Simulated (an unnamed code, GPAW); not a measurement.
CsS3Br (R3m):

```cif
data_structure
_symmetry_space_group_name_H-M 'P 1'
_symmetry_Int_Tables_number 1
_cell_length_a 5.7389
_cell_length_b 5.7389
_cell_length_c 5.7389
_cell_angle_alpha 83.047
_cell_angle_beta 83.047
_cell_angle_gamma 83.047
_cell_volume 185.15
loop_
_atom_site_label
_atom_site_type_symbol
_atom_site_fract_x
_atom_site_fract_y
_atom_site_fract_z
_atom_site_occupancy
Cs1 Cs 0.05219 0.05219 0.05219 1
Br1 Br 0.37282 0.37282 0.37282 1
S1 S 0.93100 0.65144 0.65144 1
S2 S 0.65144 0.65144 0.93100 1
S3 S 0.65144 0.93100 0.65144 1
```

Task: How large are the leading components of χ(2) far below the gap, by density functional theory with PBE, without spin-orbit coupling?

Result: By program:

```csv
component,"GPAW, PBE, without local fields, mesh 6×6×6 (pm/V)","unnamed code, PBE, with local fields (pm/V)"
xxy,173.4,153.7
xxz,34.3,21.4
yyy,-,153.7
yyz,-,21.4
zxx,31.3,-
zzz,-,3.7
```

Sizes are given without sign; a dash marks a component that a run didn't give. The space group R3m has no centre of inversion. The columns differ in physics, since local fields as a rule lower χ(2), and sums over mesh points converge slowly, so differences of tens of per cent are common.

Cells made by substitution are models, which may or may not match a known phase.

Wall times in the study that this comes from, which may hold more runs than are used here (PBE, CsS3Br, 5 atoms), on shared hosts:

| program | run | k-mesh | cutoff | hardware | wall time |
| --- | --- | --- | --- | --- | --- |
| unnamed code | cell relaxation | 4×4×4 | 420 eV | 1 thread of Arm Neoverse V2 | 1.8 min |
| unnamed code | cell relaxation | 4×4×4 | 420 eV | 4 threads of AMD EPYC 9R45 (Zen 5) | 16 s |
| unnamed code | SCF and bands | 4×4×4 | 420 eV | 4 threads of AMD EPYC 9R45 (Zen 5) | 1.8 s |
| unnamed code | dielectric response | 4×4×4 | 420 eV | 4 threads of AMD EPYC 9R45 (Zen 5) | 50 s |

Each time is that of one step. Some steps read the files of earlier runs, which need not all be listed here.

[Logs are printed without paths, hosts, clocks, repeated set-up lines and the standing remarks that a program may print on its own settings, such as how far it seeks lower states.]
